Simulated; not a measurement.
# Charge state 0 of Bi_Al in AlN (P6_3mc), part 2 of 2

Wanted: the geometry of Bi_Al at charge 0 in AlN (P6_3mc), and the states that it brings. We take a cell of 72 host atoms with 1 Al taken out and 1 Bi put in.

Plane-wave PAW DFT, r2SCAN and HSE06; relaxation and single points of a defect supercell.

So far: Set-up; Geometry, r2SCAN.

**3. Relaxing the atoms, HSE06**

Level of this step: plane-wave PAW DFT, HSE06; relaxation of all atoms of a supercell; PAW set soft_1.

A change of functional changes the forces, most of all where a carrier localises, so the structure is relaxed again under HSE06.

Input file q0.hrelax/input.yaml:

```yaml
crystal:
  checkpoint: "../q0.relax.run"
  host: checkpoint
basis:
  ecutwfc: 420
  xc_grid: 2
hamiltonian:
  xc: hse06
  pseudopotentials: { kind: paw, paw: { folder: soft_1 } }
kpoints:
  mp_grid: { grid: [1, 1, 1], shift: [0.25, 0.25, 0.25] }
scf:
  occupations: { method: fixed }
  max_iter: 60
output:
  forces: true
  charged_corrections:
    epsilon: [4.49, 4.49, 4.72]
    static_epsilon: [8.15, 8.15, 9.65]
    defect_position: [0.444444, 0.555556, 0.499602]
relax:
  f_tol: 0.03
  max_steps: 40
  escape_saddle: false
checkpoint:
  write: "../q0.hrelax.run"
  compress: false
  write_wavefunctions: true
  write_every: 100000
```

Launch:

```
$ dft run input.yaml --threads 8 --pin off --max-ram 18841MiB --backend cpu --events-out ev --progress --plain --runs-dir out
```

Numbers of over 12 decimals in the logs are rounded to 6 here.

The program printed:

```text
[...]
Warning: kpoints.mp_grid.shift: disabling space-group detection — at a shift other than 0 and half a step a hybrid functional's run that is held to the crystal's symmetry can end above its lowest state, and by default nothing tells of it, so the full k-mesh [...]
crystal.checkpoint: the structure is that of <dir>, a `relax` run, at its step 11: its result, under r2scan at a charge of 0 e; 72 atoms read, 0 with a starting moment; this deck's functional is hse06; no density is read with it (checkpoint.read); [...]
exact exchange: scf.exx.singularity resolves to wigner_seitz, which cuts the screened interaction at the faces of the exchange supercell's Wigner-Seitz cell, so that each pair interacts once, at the shortest of its separations (the periodic images that this [...]
[...]
davidson cushion auto → on  (no smearing: the cushion is to keep the highest requested band from converging to the state above it; pin scf.eigensolver.cushion to override)
Crystal: 72 atoms, lattice volume = 748.907 Å³
Basis set: ecut = 420 eV, 14685 PW (Γ), exchange–correlation on 128×128×144 points (8 copies of the dense FFT grid, shifted against one another)
Bands: 222, of which v1, the nominal top of the filled ones, is band 150 counted from 1 (149 counted from 0)
Symmetry: 1 space group operations
k-points: 1
[...]
SCF iter   1: F=—  HF=-45180.272983 eV  |F-HF|=—  |Δ(HF+E_count)|=         —  Δρ=1.40e-1  dr2=1.78e2  ethr=1.00e-1  ⟨swp⟩=5.0  Hψ=855  notcnv=0
[...]
SCF iter  13: F=-45128.052851 eV  HF=-45128.052851 eV  |F-HF|=4.30e-9  |Δ(HF+E_count)|=   2.80e-8  Δρ=1.40e-6  dr2=1.28e-8  ethr=9.51e-11  ⟨swp⟩=3.0  Hψ=556  notcnv=0
SCF 1 converged in 13 iterations: F = -45128.052851 eV  dr2 = 1.28e-8
[...]
Exchange kernel: α = 0.2500, screened, ω = 0.2079 Å⁻¹, Wigner–Seitz truncation, v(0) = 858.6100 eV·Å³, q-mesh 1×1×1, nearest image of the exchange supercell L = 9.32 Å, pair-density grid 45×45×48, without the augmentation charges, whose exchange is taken in [...]
Frozen-core exchange: fock
[...]
SCF iter   8: F=-45147.991543 eV  HF=-45147.991545 eV  |F-HF|=1.15e-6  |Δ(HF+E_count)|=   7.83e-6  Δρ=1.98e-5  dr2=1.17e-5  ethr=1.10e-8  ⟨swp⟩=4.0  Hψ=586  notcnv=0
SCF 2 stopped early in 8 iterations: F = -45147.991543 eV  dr2 = 1.17e-5
  Residual-converged pass: ⟨swp⟩=3.0  Hψ=567  notcnv=0  max |occ|·‖R‖ = 6.2e-6 eV (tolerance 6.7e-6 eV)  dr2=1.17e-5  dr2_onsite=6.42e-7  max |Δocc| = 0.0e0
hybrid outer 1: dexx = +1.055e-1 eV, tail = 5.85e-5 eV
SCF iter   1: F=—  HF=-45147.990881 eV  |F-HF|=—  |Δ(HF+E_count)|=         —  Δρ=2.57e-5  dr2=6.84e-6  ethr=9.75e-8  ⟨swp⟩=7.0  Hψ=555  notcnv=0
[...]
SCF iter   4: F=-45147.990880 eV  HF=-45147.990880 eV  |F-HF|=4.44e-10  |Δ(HF+E_count)|=   4.77e-9  Δρ=1.93e-6  dr2=1.36e-8  ethr=4.13e-11  ⟨swp⟩=7.0  Hψ=569  notcnv=0  defer=1
SCF 3 converged in 4 iterations: F = -45147.990880 eV  dr2 = 1.36e-8
[...]
hybrid outer 2: dexx = +6.178e-7 eV, tail = 3.31e-8 eV, Δε = 1.01e-3 eV (about 2.89e-5 eV left of the loop's levels), ΔF = 1.91e-2 eV/Å (tail 1.79e-3)
relax step   1: F+E_penalty+E_count = -45147.99088050 eV  Δ(F+E_penalty+E_count) = +0.000e0 eV  max|allowed force component| = 1.942e-1 eV/Å  Δτ_max = 0.0000 Å  (25 SCF iters, accepted)
[...]
relax step   2: F+E_penalty+E_count = -45147.99431434 eV  Δ(F+E_penalty+E_count) = -3.434e-3 eV  max|allowed force component| = 8.998e-2 eV/Å  Δτ_max = 0.0097 Å  (11 SCF iters, dr2 threshold 2.36e-6 eV, accepted)
relax step   3: F+E_penalty+E_count = -45147.99589494 eV  Δ(F+E_penalty+E_count) = -1.581e-3 eV  max|allowed force component| = 8.653e-2 eV/Å  Δτ_max = 0.0093 Å  (14 SCF iters, accepted)
relax step   4: F+E_penalty+E_count = -45147.99703139 eV  Δ(F+E_penalty+E_count) = -1.136e-3 eV  max|allowed force component| = 6.551e-2 eV/Å  Δτ_max = 0.0120 Å  (14 SCF iters, dr2 threshold 1.61e-6 eV, accepted)
relax step   5: F+E_penalty+E_count = -45147.99793669 eV  Δ(F+E_penalty+E_count) = -9.053e-4 eV  max|allowed force component| = 3.057e-2 eV/Å  Δτ_max = 0.0200 Å  (12 SCF iters, dr2 threshold 2.46e-6 eV, accepted)
[...]
relax step   6: F+E_penalty+E_count = -45147.99799601 eV  Δ(F+E_penalty+E_count) = -5.932e-5 eV  max|allowed force component| = 2.673e-2 eV/Å  Δτ_max = 0.0043 Å  (12 SCF iters, accepted)
hybrid SCF converged: 2 outer / 12 inner (+0 warm-up), last move |dexx| = 3.03e-8 eV, tail = 2.07e-8 eV
Stability not checked: this state was not tested for a lower state beside it, because the functional holds exact exchange (a hybrid, or Hartree-Fock), whose exchange loop this test does not read (fock_operator; see scf.lower_state_search)
Free energy (F): -45147.997996 eV
[...]
Internal energy: -45147.997996 eV  (E = F + TS)
E sigma→0 (E₀):  -45147.997996 eV
Fermi energy:    8.708201 eV
[...]
--- Forces (eV/Å), atoms counted from 1 ---
  atom   1  Al     0.00043860     0.00261812    -0.01358121
  atom   2  Al     0.00257493     0.01045844     0.01354357
  [... 8 atoms left out ...]
  atom  11  N     -0.00393545    -0.00371218     0.02155643
  [... 14 atoms left out ...]
  atom  26  Al    -0.00164554     0.00957268     0.01392665
  [... 7 atoms left out ...]
  atom  34  Bi    -0.00011386     0.00022647    -0.00078760
  atom  35  N      0.00289274    -0.00153117     0.02255675
  atom  36  N     -0.00041717     0.00024174    -0.00761285
  [... 3 atoms left out ...]
  atom  40  N      0.00089349    -0.00061878    -0.00862151
  [... 1 atom left out ...]
  atom  42  Al     0.00717858    -0.00624553     0.01433792
  atom  43  N      0.00127636     0.00526833     0.02142722
  [... 14 atoms left out ...]
  atom  58  Al    -0.00919459    -0.00342887     0.01391661
  [... 7 atoms left out ...]
  atom  66  Al    -0.00781823    -0.00747660     0.01358722
  [... 6 atoms left out ...]
  max |Σ_I F_I| component: 1.84e-4 eV/Å
--- Band table (eV) ---
[...]
guard bands above this table: 21 of the run's 222 bands. The solve was not asked for them (output.publish_guard_bands: true or output.eigenvalues: true publishes all)
--- Relaxed structure (6 steps of the walk, 6 accepted, 0 SCFs on fresh bases) ---
  F+E_penalty+E_count = -45147.99799601 eV   max|allowed force component| = 2.673e-2 eV/Å
  atoms:
    - { symbol: Al, position: [0.221393, 0.109720, 0.249116] }
    - { symbol: Al, position: [0.106372, 0.218620, 0.497488] }
    [... 8 atoms left out ...]
    - { symbol: N, position: [0.195330, 0.430879, 0.423372] }
    [... 14 atoms left out ...]
    - { symbol: Al, position: [0.445392, 0.218982, 0.497225] }
    [... 7 atoms left out ...]
    - { symbol: Bi, position: [0.443625, 0.555384, 0.510083] }
    - { symbol: N, position: [0.567619, 0.431638, 0.423578] }
    - { symbol: N, position: [0.444273, 0.554925, 0.184270] }
    [... 3 atoms left out ...]
    - { symbol: N, position: [0.444131, 0.555085, 0.759927] }
    [... 1 atom left out ...]
    - { symbol: Al, position: [0.445479, 0.893056, 0.497177] }
    - { symbol: N, position: [0.568257, 0.803692, 0.423434] }
    [... 14 atoms left out ...]
    - { symbol: Al, position: [0.780237, 0.553843, 0.497226] }
    [... 7 atoms left out ...]
    - { symbol: Al, position: [0.780572, 0.892802, 0.497488] }
    [... 6 atoms left out ...]
```

It took 5.9 min on 8 threads of Arm Neoverse V2, shared host; peak memory 2 GiB.

Step by step:

| step | energy less that of the first step (eV) | largest force component (eV/Å) |
| --- | --- | --- |
| 1 | 0.0000 | 0.1942 |
| 2 | -0.0034 | 0.0900 |
| 3 | -0.0050 | 0.0865 |
| 4 | -0.0062 | 0.0655 |
| 5 | -0.0071 | 0.0306 |
| 6 | -0.0071 | 0.0267 |

The atoms that moved most (Å):

```csv
atom,dx,dy,dz,length
N40,0.000,0.000,0.044,0.044
Al38,0.000,0.000,-0.023,0.023
N43,0.000,-0.023,-0.002,0.023
N11,0.020,0.011,-0.002,0.023
N35,-0.019,0.011,-0.003,0.022
N39,0.008,-0.004,0.006,0.011
N15,-0.007,-0.004,0.007,0.011
N47,0.000,0.008,0.007,0.011
```

The largest force component ends at 0.0267 eV/Å, within the tolerance of 0.03 eV/Å. The energy fell by 0.01 eV.

Neighbours of Bi34 at the end:

```csv
atom,distance (Å)
N35,2.177
N43,2.182
N11,2.182
N40,2.488
Al13,3.131
Al45,3.132
Al37,3.134
Al10,3.140
Al42,3.141
Al2,3.143
Al66,3.145
Al26,3.146
Al58,3.147
```

**4. Single point**

This run also reports how far each state near the gap is spread.

Input file q0.hyb/input.yaml:

```yaml
crystal:
  checkpoint: "../q0.hrelax.run"
  host: checkpoint
basis:
  ecutwfc: 420
  xc_grid: 2
hamiltonian:
  xc: hse06
  pseudopotentials: { kind: paw, paw: { folder: soft_1 } }
kpoints:
  mp_grid: { grid: [1, 1, 1], shift: [0.25, 0.25, 0.25] }
scf:
  occupations: { method: fixed }
  max_iter: 60
output:
  forces: true
  charged_corrections:
    epsilon: [4.49, 4.49, 4.72]
    static_epsilon: [8.15, 8.15, 9.65]
    defect_position: [0.444444, 0.555556, 0.499602]
  eigenvalues: true
  eigenstates: { localisation: true }
  populations: true
checkpoint:
  read: "../q0.hrelax.run"
  write: "../q0.hyb.run"
  compress: false
  write_wavefunctions: false
  write_every: 100000
```

The program printed:

```text
[...]
Crystal: 72 atoms, lattice volume = 748.907 Å³
Basis set: ecut = 420 eV, 14685 PW (Γ), exchange–correlation on 128×128×144 points (8 copies of the dense FFT grid, shifted against one another)
Bands: 222, of which v1, the nominal top of the filled ones, is band 150 counted from 1 (149 counted from 0)
Symmetry: 1 space group operations
k-points: 1
[...]
Stability of the state it starts from, as read at its close in the unpolarized treatment: not read, because the functional holds exact exchange (a hybrid, or Hartree-Fock), whose exchange loop this test does not read (fock_operator)
[...]
Frozen-core exchange: fock
[...]
SCF iter   2: F=-45147.997996 eV  HF=-45147.997996 eV  |F-HF|=7.73e-9  |Δ(HF+E_count)|=   1.35e-9  Δρ=8.53e-7  dr2=8.60e-9  ethr=3.91e-12  ⟨swp⟩=4.0  Hψ=673  notcnv=0
SCF 1 converged in 2 iterations: F = -45147.997996 eV  dr2 = 8.60e-9
[...]
atom  36  N     -0.00041866     0.00024265    -0.00759395
  [... 3 atoms left out ...]
  atom  40  N      0.00089754    -0.00062127    -0.00862541
  [... 1 atom left out ...]
  atom  42  Al     0.00718678    -0.00624531     0.01432306
  atom  43  N      0.00128326     0.00529830     0.02140066
  [... 14 atoms left out ...]
  atom  58  Al    -0.00918476    -0.00342193     0.01391266
  [... 7 atoms left out ...]
  atom  66  Al    -0.00782038    -0.00747665     0.01357143
  [... 6 atoms left out ...]
  max |Σ_I F_I| component: 1.76e-4 eV/Å
--- Band table (eV) ---
[...]
--- Löwdin populations: 72 sites ---
  site symbol       q [e]
     0     Al      1.8809
     1     Al      1.9073
  [... 8 atoms left out ...]
    10      N      6.0109
  [... 14 atoms left out ...]
    25     Al      1.9045
  [... 7 atoms left out ...]
    33     Bi     13.6288
    34      N      6.0126
    35      N      6.0427
  [... 3 atoms left out ...]
    39      N      6.0752
  [... 1 atom left out ...]
    41     Al      1.9047
    42      N      6.0106
  [... 14 atoms left out ...]
    57     Al      1.9045
  [... 7 atoms left out ...]
    65     Al      1.9069
  [... 6 atoms left out ...]
  spilling = 0.008266 (of n_electrons = 300.000000)
[key lines of the parts left out:]
Free energy (F): -45147.997996 eV
Fermi energy:    8.708213 eV
```

Wall time 47 s (8 threads); peak memory 2.1 GiB; 5.7 min of CPU time.

From eigenstates.tsv, first k-point; energies on the run's zero. The participation number counts the atoms that a state is spread over, of 72; bands count from 0.

```csv
spin,band,energy (eV),occupation,participation,largest share on,share
both,144,6.214,2.00,16.9,N36,0.18
both,145,6.231,2.00,38.4,N12,0.05
both,146,6.290,2.00,33.6,N47,0.09
both,147,6.311,2.00,33.5,N40,0.08
both,148,6.487,2.00,29.7,N15,0.08
both,149,8.708,2.00,7.4,N40,0.25
both,150,12.086,0.00,10.9,Bi34,0.25
both,151,12.233,0.00,9.9,Bi34,0.27
both,152,12.968,0.00,10.7,Bi34,0.26
both,153,13.372,0.00,64.5,Al29,0.03
both,154,13.476,0.00,59.7,Bi34,0.04
```

Under HSE06 at one point at (¼, ¼, ¼), the highest filled state is spread over 7 of 72 atoms, and the lowest empty one, 3.38 eV above it, is spread over 11 of 72 atoms.

Löwdin populations of the atoms near the centre, and their excess over far atoms of the same element, which can also hold differences between inequivalent host sites (the log counts sites from 0):

```csv
atom,distance from the centre (Å),electrons,excess
Bi34,0.10,13.629,-
N35,2.13,6.013,-0.041
N43,2.14,6.011,-0.043
N11,2.15,6.011,-0.043
N40,2.59,6.075,0.021
Al58,3.14,1.904,0.022
Al66,3.14,1.907,0.024
N36,3.14,6.043,-0.011
```

**5. Results**

* charge: 0
* total moment: none, the run has no spin polarisation
* energy gained in the first finished relaxation of this state as set up: 9.41 eV, from the randomly displaced start
* largest displacement from the ideal sites (HSE06): 0.69 Å, counted against the far atoms
* neighbours of Bi34 (HSE06): N 2.18, N 2.18, N 2.18, N 2.49, Al 3.13, Al 3.13, Al 3.13, Al 3.14, Al 3.14, Al 3.14, Al 3.14, Al 3.15, Al 3.15 Å
* move of Bi34 off its site: 0.11 Å
* highest filled state at the first k-point: spread over 7 of 72 atoms
* lowest empty state at the first k-point: 3.38 eV above it, spread over 11 of 72 atoms

In words: At charge 0 the cell relaxes by 9.41 eV from its start (a figure that depends in part on that start) in its first finished relaxation; after the last one (HSE06) atoms stand up to 0.69 Å from the ideal sites; at the first k-point the highest filled state is spread over 7 of 72 atoms and the lowest empty one lies 3.38 eV above it. The energy fell by 9.409 eV from the randomly displaced start; against the sites as typed, N40 ends farthest off, by 0.65 Å, once the mean shift is taken out. Under HSE06, first to last step the energy falls by 0.007 eV; the largest move, 0.044 Å, is that of N40. Limits: one k-point off the zone centre stands for the whole zone; spin–orbit coupling, which can matter with heavy atoms, is left out.

[Logs are printed without paths, hosts, clocks, repeated set-up lines and the standing remarks that a program may print on its own settings, such as how far it seeks lower states.]

[Hosts, paths, dates, database ids (printed as entryN), source tags and the programs' standing remarks are cut or masked in the printed files.]

[A defect's name tells the site on which it was built; relaxed atoms can leave that site.]

[For some hosts the program warned that the k-mesh of the response run may be too coarse for force constants and the static dielectric constant; such warnings are not shown here.]
